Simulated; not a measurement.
Consider FeGe2, space group I4/mcm.

It takes space group I4/mcm (No. 140, tetragonal). Conventional cell: a = 5.919 Å, b = 5.919 Å, c = 4.903 Å, α = 90.00°, β = 90.00°, γ = 90.00°. Nearest to Fe lie 2 Fe at 2.45 Å and 8 Ge at 2.55 Å. Ge has 4 Fe at 2.55 Å and 1 Ge at 2.59 Å nearest. Farther neighbours are not listed.

```xyz
6
Lattice="-2.9596 2.9596 2.4514 2.9596 -2.9596 2.4514 2.9596 2.9596 -2.4514" Properties=species:S:1:pos:R:3 pbc="T T T"
Fe    0.0000    0.0000    3.6771
Fe    0.0000    0.0000    1.2257
Ge    3.8764    0.9168    0.0000
Ge    0.9168    2.0427    0.0000
Ge    2.0427    0.9168    2.4514
Ge   -0.9168    2.0427    2.4514
```

Level of theory: PBE; plane-wave spin-polarised DFT, collinear, default PAW files, self-consistent single point. Settings: cutoff 420 eV, 10×10×10 k-mesh, Fermi-Dirac occupations, smearing width 0.05 eV, search for lower states off, initial order antiferro +-, supercell matrix ([1, 0, 0], [0, 1, 0], [0, 0, 1]), start orbitals atoms, starting moments 2.8 -2.8 0 0 0 0 μB. Functional: PBE. The cell is a computed entry of a database, at its computed volume; whether it is the phase that this substance takes at low temperature was not checked, so the results belong to this structure alone. The program's own search for lower states was off in the run that this rests on.

In doubt: warnings of the run leave room for a lower electronic state, so energies may not be the lowest and differences between runs may mislead.

**Question.** What does the calculation give for the site moment?

Opposed moments of equal size cancel, so the cell has no net moment. Symmetry leaves 2 kinds of site among the 6 atoms, and equivalent atoms carry values of equal size. Of the site moment by atom, the largest in size is 1.10 μB, on Fe1.

Site moment by atom:

```
atom  site moment (μB)
 Fe1              1.10
 Fe2             -1.10
 Ge3              0.00
 Ge4              0.00
 Ge5              0.00
 Ge6              0.00
```

Cost of the run (SCF, PBE, spin-polarised, FeGe2, 6 atoms, k-mesh 10×10×10, cutoff 420 eV): 61 s of wall time on 4 threads of Arm Neoverse V1, shared host.

[Logs and program files are shortened in this print: banners, set-up blocks, solver, clock and traceback lines can be left out without a mark of their own.]

[Logs are printed without paths, hosts, clocks, repeated set-up lines and the standing remarks that a program may print on its own settings, such as how far it seeks lower states.]

[Hosts, paths, dates, database ids (printed as entryN), source tags and the programs' standing remarks are cut or masked in the printed files.]

[Where a cell is said to come from a database of computed structures, the database is the Materials Project.]
